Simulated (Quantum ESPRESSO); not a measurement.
**Mn3InC: parallel and opposed starts**

Does Mn3InC prefer parallel or opposed moments, or none?

Method: PBE; plane waves with GBRV 1.5 PBE potentials, no spin-orbit coupling, in Quantum ESPRESSO 7.5.

This is a report of a sequence of runs, with most program output left out.

### Step 1. Starting point

It takes space group Pm-3m (No. 221, cubic). The conventional cell has a = 3.949 Å, b = 3.949 Å, c = 3.949 Å, α = 90.00°, β = 90.00°, γ = 90.00°. Nearest to Mn lie 2 C at 1.97 Å and 8 Mn at 2.79 Å and 4 In at 2.79 Å. Nearest to In lie 12 Mn at 2.79 Å. Nearest to C lie 6 Mn at 1.97 Å. Farther neighbours are not listed.

As a file:

```cif
data_structure
_symmetry_space_group_name_H-M 'P 1'
_symmetry_Int_Tables_number 1
_cell_length_a 3.9487
_cell_length_b 3.9487
_cell_length_c 3.9487
_cell_angle_alpha 90.000
_cell_angle_beta 90.000
_cell_angle_gamma 90.000
_cell_volume 61.57
loop_
_atom_site_label
_atom_site_type_symbol
_atom_site_fract_x
_atom_site_fract_y
_atom_site_fract_z
_atom_site_occupancy
Mn1 Mn 0.50000 0.00000 0.00000 1
Mn2 Mn 0.00000 0.00000 0.50000 1
Mn3 Mn 0.00000 0.50000 0.00000 1
In4 In 0.50000 0.50000 0.50000 1
C5 C 0.00000 0.00000 0.00000 1
```

The cell comes from Materials Project 2023-11-01, a database of computed structures, and need not be the stable phase.

### Step 2. Run 1 (ferro +++)

The signs are those of the starting moments on the seeded atoms, the atoms that are given a moment.

Contents of pw.in:

```
&CONTROL
  calculation = 'scf'
  prefix = 'pwscf'
  outdir = './tmp'
  pseudo_dir = './pseudo'
  disk_io = 'nowf'
/
&SYSTEM
  ibrav = 0
  celldm(1) = 8
  nat = 5
  ntyp = 3
  ecutwfc = 40
  ecutrho = 280
  nbnd = 46
  occupations = 'smearing'
  smearing = 'fd'
  degauss = 0.00367493
  nspin = 2
  starting_magnetization(1) = 0.2333
  starting_magnetization(2) = 0
  starting_magnetization(3) = 0
/
&ELECTRONS
  conv_thr = 1d-08
  electron_maxstep = 150
  mixing_beta = 0.3
/
ATOMIC_SPECIES
Mn     54.9380 mn_pbe_v1.5.uspp.F.UPF
In    114.8180 in_pbe_v1.4.uspp.F.UPF
C      12.0110 c_pbe_v1.2.uspp.F.UPF
CELL_PARAMETERS alat
   0.9327369259869    0.0000000000000    0.0000000000000
   0.0000000000000    0.9327369259869    0.0000000000000
   0.0000000000000    0.0000000000000    0.9327369259869
ATOMIC_POSITIONS crystal
Mn      0.5000000000    0.0000000000    0.0000000000
Mn      0.0000000000    0.0000000000    0.5000000000
Mn      0.0000000000    0.5000000000    0.0000000000
In      0.5000000000    0.5000000000    0.5000000000
C       0.0000000000    0.0000000000    0.0000000000
K_POINTS automatic
8 8 8 0 0 0
```

On the command line:

```sh
> OMP_NUM_THREADS=1 mpirun -n 4 pw.x -nk 4 -in pw.in > pw.out
```

It took 23 s on 4 MPI ranks of Intel Xeon 6975P-C (Granite Rapids), shared host; peak memory 0.49 GiB.

Spin moment in the atom's sphere by atom:

```csv
atom,spin moment in the atom's sphere (μB)
Mn1,1.87
Mn2,1.87
Mn3,1.87
In4,-0.09
C5,-0.18
```

Read from the output:

- smearing term TS: 0.04481 eV
- magnetization: 6.064 μB
- absolute magnetization: 6.855 μB
- final state: ferromagnetic

Spin density in the ac plane at fractional y = 0.000, with atoms of Mn and C within 0.2 Å of it.

Ten even steps from '_' (-0.1 e/Å³) to '@' (3.1 e/Å³), each cell a mean:
```
__________::++%%==..________
__________..::--::__________
______________..____________
____________________________
....______________________..
**==..__________________::==
@@##::________________..--%%
##==..__________________::++
--..____________________..::
____________________________
____________________________
____________..::..__________
__________..==##==..________
__________--##@@**..________
```
Columns run along a (3.9 Å), rows up along c (3.9 Å). Atoms in or near the plane, at fractional coordinates: Mn at (0.50, 0.00), Mn at (0.00, 0.50), C at (0.00, 0.00).

Valence density in the ac plane at fractional y = 0.000, with atoms of Mn and C within 0.2 Å of it. It is the smooth field of the valence electrons, not physical close to the nuclei.

Values in e/Å³, 14 rows by 14 columns, each cell a mean:
```
 1  2  1  1  1  5 15 17 12  3  1  1  1  2
 1  1  1  1  1  2  5  8  4  1  1  1  1  1
 1  1  0  0  0  1  1  1  1  0  0  0  1  1
 1  1  0  0  0  0  0  0  0  0  0  0  1  1
 4  2  1  0  0  0  0  0  0  0  0  0  1  3
15 10  2  1  0  0  0  0  0  0  0  1  4 12
11 15  4  1  0  0  0  0  0  0  0  1  8 17
16 12  3  1  0  0  0  0  0  0  0  1  5 15
 7  4  1  0  0  0  0  0  0  0  0  1  2  5
 1  1  0  0  0  0  0  0  0  0  0  0  1  1
 1  1  0  0  0  0  1  1  1  0  0  0  1  1
 1  1  1  0  0  1  3  4  2  1  0  0  1  1
 2  2  1  1  1  4 12 15 10  2  1  1  1  2
 1  2  1  1  1  7 16 11 15  4  1  1  1  1
```
Columns run along a (3.9 Å), rows up along c (3.9 Å). Atoms in or near the plane, at fractional coordinates: Mn at (0.50, 0.00), Mn at (0.00, 0.50), C at (0.00, 0.00).

### Step 3. Start 2: antiferro q=(1/2,1/2,1/2) +−+−+−

This order needs a doubled cell of 10 atoms. The wavevector q is in fractions of the reciprocal vectors of the crystal's primitive cell, as the cells of these inputs are built from it; moments change sign between cells as cos(2π q·R).

Contents of pw.in:

```
&CONTROL
  calculation = 'scf'
  prefix = 'pwscf'
  outdir = './tmp'
  pseudo_dir = './pseudo'
  disk_io = 'nowf'
/
&SYSTEM
  ibrav = 0
  celldm(1) = 8
  nat = 10
  ntyp = 4
  ecutwfc = 40
  ecutrho = 280
  nbnd = 78
  occupations = 'smearing'
  smearing = 'fd'
  degauss = 0.00367493
  nspin = 2
  starting_magnetization(1) = 0.2333
  starting_magnetization(2) = -0.2333
  starting_magnetization(3) = 0
  starting_magnetization(4) = 0
/
&ELECTRONS
  conv_thr = 2d-08
  electron_maxstep = 150
  mixing_beta = 0.3
/
ATOMIC_SPECIES
Mn1    54.9380 mn_pbe_v1.5.uspp.F.UPF
Mn2    54.9380 mn_pbe_v1.5.uspp.F.UPF
In    114.8180 in_pbe_v1.4.uspp.F.UPF
C      12.0110 c_pbe_v1.2.uspp.F.UPF
CELL_PARAMETERS alat
   1.8654738519739    0.0000000000000    0.0000000000000
   0.9327369259869    0.9327369259869    0.0000000000000
   0.9327369259869    0.0000000000000    0.9327369259869
ATOMIC_POSITIONS crystal
Mn1     0.2500000000    0.0000000000    0.0000000000
Mn2     0.7500000000    0.0000000000    0.0000000000
Mn1     0.7500000000    0.0000000000    0.5000000000
Mn2     0.2500000000    0.0000000000    0.5000000000
Mn1     0.7500000000    0.5000000000    0.0000000000
Mn2     0.2500000000    0.5000000000    0.0000000000
In      0.7500000000    0.5000000000    0.5000000000
In      0.2500000000    0.5000000000    0.5000000000
C       0.0000000000    0.0000000000    0.0000000000
C       0.5000000000    0.0000000000    0.0000000000
K_POINTS automatic
4 8 8 0 0 0
```

Elapsed: 3.5 min, on 4 MPI ranks; peak memory 1 GiB; 14 min of CPU time.

Spin moment in the atom's sphere by atom:

```csv
atom,spin moment in the atom's sphere (μB)
Mn1,1.71
Mn2,-1.70
Mn3,1.71
Mn4,-1.70
Mn5,1.71
Mn6,-1.70
In7,0.00
In8,0.00
C9,0.00
C10,0.00
```

This step gave:

```yaml
smearing_term_ts: 0.1006 eV
magnetization: 0.03 μB
absolute_magnetization: 12.27 μB
final_state: antiferromagnetic
```

Spin density in the ac plane at fractional y = 0.000, with atoms of Mn and C within 0.2 Å of it.

Ten even steps from '0' (-2.9 e/Å³) to '9' (2.9 e/Å³), each cell a mean:
```
5445579655444444203445
5545557655444444423445
5544455555444444444444
4444445555545555544444
4444444555445555554444
4444344444445556555544
4444212444445557875554
4444300344444556996554
4444432344444555676554
4554444444444445555555
4555544444444444555555
4555554444444444445544
4555655545554443444444
4455785544555442144444
4455797554455442024455
```
Columns run along a (7.9 Å), rows up along c (5.6 Å). Atoms in or near the plane, at fractional coordinates: Mn at (0.25, 0.00), Mn at (0.75, 0.00), Mn at (0.75, 0.50), Mn at (0.25, 0.50), C at (0.00, 0.00), C at (0.50, 0.00).

Valence density in the ac plane at fractional y = 0.000, with atoms of Mn and C within 0.2 Å of it. It is the smooth field of the valence electrons, not physical close to the nuclei.

Ten even steps from '_' (0 e/Å³) to '@' (18 e/Å³), each cell a mean:
```
________..##@@++______________..##@@++______
__________..====..______________..====..____
____________________________________________
____________________________________________
____________________________________________
______::++::________________::++::__________
______..%%@@==______________..%%@@==________
________==##%%--______________==##%%--______
__________--%%++..______________--%%++..____
____________..::__________________..::______
____________________________________________
____________________________________________
______..::__________________..::____________
______::%%##..______________::%%##..________
______..######..____________..######..______
```
Columns run along a (7.9 Å), rows up along c (5.6 Å). Atoms in or near the plane, at fractional coordinates: Mn at (0.25, 0.00), Mn at (0.75, 0.00), Mn at (0.75, 0.50), Mn at (0.25, 0.50), C at (0.00, 0.00), C at (0.50, 0.00).

### Step 4. Start 3: antiferro q=(0,0,1/2) +−+−+−

The cell is doubled to 10 atoms to hold this order.

Contents of pw.in:

```
&CONTROL
  calculation = 'scf'
  prefix = 'pwscf'
  outdir = './tmp'
  pseudo_dir = './pseudo'
  disk_io = 'nowf'
/
&SYSTEM
  ibrav = 0
  celldm(1) = 8
  nat = 10
  ntyp = 4
  ecutwfc = 40
  ecutrho = 280
  nbnd = 78
  occupations = 'smearing'
  smearing = 'fd'
  degauss = 0.00367493
  nspin = 2
  starting_magnetization(1) = 0.2333
  starting_magnetization(2) = -0.2333
  starting_magnetization(3) = 0
  starting_magnetization(4) = 0
/
&ELECTRONS
  conv_thr = 2d-08
  electron_maxstep = 150
  mixing_beta = 0.3
/
ATOMIC_SPECIES
Mn1    54.9380 mn_pbe_v1.5.uspp.F.UPF
Mn2    54.9380 mn_pbe_v1.5.uspp.F.UPF
In    114.8180 in_pbe_v1.4.uspp.F.UPF
C      12.0110 c_pbe_v1.2.uspp.F.UPF
CELL_PARAMETERS alat
   0.9327369259869    0.0000000000000    0.0000000000000
   0.0000000000000    0.9327369259869    0.0000000000000
   0.0000000000000    0.0000000000000    1.8654738519739
ATOMIC_POSITIONS crystal
Mn1     0.5000000000    0.0000000000    0.0000000000
Mn2     0.5000000000    0.0000000000    0.5000000000
Mn1     0.0000000000    0.0000000000    0.2500000000
Mn2     0.0000000000    0.0000000000    0.7500000000
Mn1     0.0000000000    0.5000000000    0.0000000000
Mn2     0.0000000000    0.5000000000    0.5000000000
In      0.5000000000    0.5000000000    0.2500000000
In      0.5000000000    0.5000000000    0.7500000000
C       0.0000000000    0.0000000000    0.0000000000
C       0.0000000000    0.0000000000    0.5000000000
K_POINTS automatic
8 8 4 0 0 0
```

Run time: 3.8 min. Hardware: 4 MPI ranks; peak memory 1 GiB.

Spin moment in the atom's sphere by atom:

```csv
atom,spin moment in the atom's sphere (μB)
Mn1,1.84
Mn2,-1.84
Mn3,2.04
Mn4,-2.04
Mn5,1.84
Mn6,-1.84
In7,-0.02
In8,0.02
C9,-0.10
C10,0.10
```

This step gave:

* smearing term TS: 0.09417 eV
* magnetization: 0 μB
* absolute magnetization: 13.86 μB
* final state: antiferromagnetic

### Step 5. Start 4: antiferro q=(0,0,1/2) +−+−−+

This order needs a doubled cell of 10 atoms.

Edit pw.in of step 4 so:

```diff
@@ -43,4 +43,4 @@
 Mn2     0.0000000000    0.0000000000    0.7500000000
-Mn1     0.0000000000    0.5000000000    0.0000000000
-Mn2     0.0000000000    0.5000000000    0.5000000000
+Mn2     0.0000000000    0.5000000000    0.0000000000
+Mn1     0.0000000000    0.5000000000    0.5000000000
 In      0.5000000000    0.5000000000    0.2500000000
```

It took 3.2 min on 4 MPI ranks; peak memory 1 GiB; 13 min of CPU time.

Numbers from this step:

- smearing term TS: 0.07343 eV
- magnetization: 0 μB
- absolute magnetization: 13.75 μB
- final state: antiferromagnetic
- largest moment: 2.156 μB

### Step 6. Run 5, typed as antiferro q=(0,1/2,1/2) +−+−+−

The cell is doubled to 10 atoms to hold this order.

Contents of pw.in:

```
&CONTROL
  calculation = 'scf'
  prefix = 'pwscf'
  outdir = './tmp'
  pseudo_dir = './pseudo'
  disk_io = 'nowf'
/
&SYSTEM
  ibrav = 0
  celldm(1) = 8
  nat = 10
  ntyp = 4
  ecutwfc = 40
  ecutrho = 280
  nbnd = 78
  occupations = 'smearing'
  smearing = 'fd'
  degauss = 0.00367493
  nspin = 2
  starting_magnetization(1) = 0.2333
  starting_magnetization(2) = -0.2333
  starting_magnetization(3) = 0
  starting_magnetization(4) = 0
/
&ELECTRONS
  conv_thr = 2d-08
  electron_maxstep = 150
  mixing_beta = 0.3
/
ATOMIC_SPECIES
Mn1    54.9380 mn_pbe_v1.5.uspp.F.UPF
Mn2    54.9380 mn_pbe_v1.5.uspp.F.UPF
In    114.8180 in_pbe_v1.4.uspp.F.UPF
C      12.0110 c_pbe_v1.2.uspp.F.UPF
CELL_PARAMETERS alat
   0.9327369259869    0.0000000000000    0.0000000000000
   0.0000000000000    1.8654738519739    0.0000000000000
   0.0000000000000    0.9327369259869    0.9327369259869
ATOMIC_POSITIONS crystal
Mn1     0.5000000000    0.0000000000    0.0000000000
Mn2     0.5000000000    0.5000000000    0.0000000000
Mn1     0.0000000000    0.7500000000    0.5000000000
Mn2     0.0000000000    0.2500000000    0.5000000000
Mn1     0.0000000000    0.2500000000    0.0000000000
Mn2     0.0000000000    0.7500000000    0.0000000000
In      0.5000000000    0.0000000000    0.5000000000
In      0.5000000000    0.5000000000    0.5000000000
C       0.0000000000    0.0000000000    0.0000000000
C       0.0000000000    0.5000000000    0.0000000000
K_POINTS automatic
8 4 8 0 0 0
```

It took 4.3 min on 4 MPI ranks; peak memory 1.2 GiB.

Numbers from this step:

| Quantity | Value |
| --- | --- |
| smearing term TS | 0.08366 eV |
| magnetization | 0 μB |
| absolute magnetization | 13.94 μB |
| final state | antiferromagnetic |
| largest moment | 2.247 μB |

### Step 7. Run 6, typed as ferri ++−

Contents of pw.in:

```
&CONTROL
  calculation = 'scf'
  prefix = 'pwscf'
  outdir = './tmp'
  pseudo_dir = './pseudo'
  disk_io = 'nowf'
/
&SYSTEM
  ibrav = 0
  celldm(1) = 8
  nat = 5
  ntyp = 4
  ecutwfc = 40
  ecutrho = 280
  nbnd = 43
  occupations = 'smearing'
  smearing = 'fd'
  degauss = 0.00367493
  nspin = 2
  starting_magnetization(1) = 0.2333
  starting_magnetization(2) = -0.2333
  starting_magnetization(3) = 0
  starting_magnetization(4) = 0
/
&ELECTRONS
  conv_thr = 1d-08
  electron_maxstep = 150
  mixing_beta = 0.3
/
ATOMIC_SPECIES
Mn1    54.9380 mn_pbe_v1.5.uspp.F.UPF
Mn2    54.9380 mn_pbe_v1.5.uspp.F.UPF
In    114.8180 in_pbe_v1.4.uspp.F.UPF
C      12.0110 c_pbe_v1.2.uspp.F.UPF
CELL_PARAMETERS alat
   0.9327369259869    0.0000000000000    0.0000000000000
   0.0000000000000    0.9327369259869    0.0000000000000
   0.0000000000000    0.0000000000000    0.9327369259869
ATOMIC_POSITIONS crystal
Mn1     0.5000000000    0.0000000000    0.0000000000
Mn1     0.0000000000    0.0000000000    0.5000000000
Mn2     0.0000000000    0.5000000000    0.0000000000
In      0.5000000000    0.5000000000    0.5000000000
C       0.0000000000    0.0000000000    0.0000000000
K_POINTS automatic
8 8 8 0 0 0
```

Elapsed: 52 s, on 4 MPI ranks; peak memory 0.59 GiB; 3.5 min of CPU time.

This step gave:

* smearing term TS: 0.03435 eV
* magnetization: 0.648 μB
* absolute magnetization: 6.194 μB
* final state: ferrimagnetic
* largest moment: 2.209 μB

### Step 8. Start 7: no spin polarisation

Contents of pw.in:

```
&CONTROL
  calculation = 'scf'
  prefix = 'pwscf'
  outdir = './tmp'
  pseudo_dir = './pseudo'
  disk_io = 'nowf'
/
&SYSTEM
  ibrav = 0
  celldm(1) = 8
  nat = 5
  ntyp = 3
  ecutwfc = 40
  ecutrho = 280
  nbnd = 41
  occupations = 'smearing'
  smearing = 'fd'
  degauss = 0.00367493
/
&ELECTRONS
  conv_thr = 1d-08
  electron_maxstep = 150
  mixing_beta = 0.3
/
ATOMIC_SPECIES
Mn     54.9380 mn_pbe_v1.5.uspp.F.UPF
In    114.8180 in_pbe_v1.4.uspp.F.UPF
C      12.0110 c_pbe_v1.2.uspp.F.UPF
CELL_PARAMETERS alat
   0.9327369259869    0.0000000000000    0.0000000000000
   0.0000000000000    0.9327369259869    0.0000000000000
   0.0000000000000    0.0000000000000    0.9327369259869
ATOMIC_POSITIONS crystal
Mn      0.5000000000    0.0000000000    0.0000000000
Mn      0.0000000000    0.0000000000    0.5000000000
Mn      0.0000000000    0.5000000000    0.0000000000
In      0.5000000000    0.5000000000    0.5000000000
C       0.0000000000    0.0000000000    0.0000000000
K_POINTS automatic
8 8 8 0 0 0
```

Run time: 9.1 s. Hardware: 4 MPI ranks; peak memory 0.42 GiB.

Numbers from this step:

* smearing term TS: 0.09531 eV
* final state: non-magnetic (no spin polarisation)

### Step 9. An input with a fault

One input was spoiled on purpose, to see how the program answers.

Contents of pw.in:

```
&CONTROL
  calculation = 'scf'
  prefix = 'pwscf'
  outdir = './tmp'
  pseudo_dir = './pseudo'
  disk_io = 'nowf'
/
&SYSTEM
  ibrav = 0
  nat = 6
  ntyp = 3
  ecutwfc = 40
  ecutrho = 280
  nbnd = 46
  occupations = 'smearing'
  smearing = 'fd'
  degauss = 0.00367493
  nspin = 2
  starting_magnetization(1) = 0.2333
  starting_magnetization(2) = 0
  starting_magnetization(3) = 0
/
&ELECTRONS
  conv_thr = 1d-08
  electron_maxstep = 100
  mixing_beta = 0.3
/
ATOMIC_SPECIES
Mn     54.9380 mn_pbe_v1.5.uspp.F.UPF
In    114.8180 in_pbe_v1.4.uspp.F.UPF
C      12.0110 c_pbe_v1.2.uspp.F.UPF
CELL_PARAMETERS angstrom
   3.9486650000    0.0000000000    0.0000000000
   0.0000000000    3.9486650000    0.0000000000
   0.0000000000    0.0000000000    3.9486650000
ATOMIC_POSITIONS crystal
Mn      0.5000000000    0.0000000000    0.0000000000
Mn      0.0000000000    0.0000000000    0.5000000000
Mn      0.0000000000    0.5000000000    0.0000000000
In      0.5000000000    0.5000000000    0.5000000000
C       0.0000000000    0.0000000000    0.0000000000
K_POINTS automatic
8 8 8 0 0 0
```

Run time: 0.68 s. Hardware: 4 MPI ranks; peak memory 0.08 GiB.

The input was rejected at the start.

The program's message: “read_cards (6): wrong number of columns in ATOMIC_POSITIONS”

The fault put into the input: a wrong number of atoms.

### Step 10. The states side by side

An order is kept where moments of 0.15 μB or more survive with the typed signs; meshes match where a doubled cell samples the same k points as the first cell.

Ferrimagnetic means that a moment over 0.15 μB on a transition or rare-earth metal, induced ones included, opposes the net moment. Orders:

```csv
start,final state,typed order kept,energy over the lowest (meV a seeded atom),largest site moment (μB),net moment (μB a cell of the first run),mesh matched,CPU time (s)
ferro +++,ferromagnetic,yes,0,1.875,6.064,yes,91.18
"antiferro q=(1/2,1/2,1/2) +-+-+-",antiferromagnetic,yes,24.17,1.713,0.01478,yes,834.7
"antiferro q=(0,0,1/2) +-+-+-",antiferromagnetic,yes,17.27,2.045,0,yes,902
"antiferro q=(0,0,1/2) +-+--+",antiferromagnetic,yes,23.68,2.156,0,yes,777.5
"antiferro q=(0,1/2,1/2) +-+-+-",antiferromagnetic,yes,10.18,2.247,0,yes,1041
ferri ++-,ferrimagnetic,yes,40.21,2.209,0.6477,yes,207.8
no spin polarisation,non-magnetic,-,258.4,0,0,yes,35.26
```

### Step 11. Outcome

| Property | Result |
| --- | --- |
| lowest state found | ferromagnetic (from ferro +++) |
| largest site moment | 1.87 μB |
| next state with moments | antiferromagnetic, 10.2 meV a seeded atom higher |
| state without moments | 258 meV a seeded atom higher |

In words: Only these 7 starts were compared; other wavevectors, canted and longer-period orders were not.

[Logs and program files are shortened in this print: banners, set-up blocks, solver, clock and traceback lines can be left out without a mark of their own.]

[Logs are printed without paths, hosts, clocks, repeated set-up lines and the standing remarks that a program may print on its own settings, such as how far it seeks lower states.]

[Hosts, paths, dates, database ids (printed as entryN), source tags and the programs' standing remarks are cut or masked in the printed files.]

[Where a cell is said to come from a database of computed structures, the database is the Materials Project.]
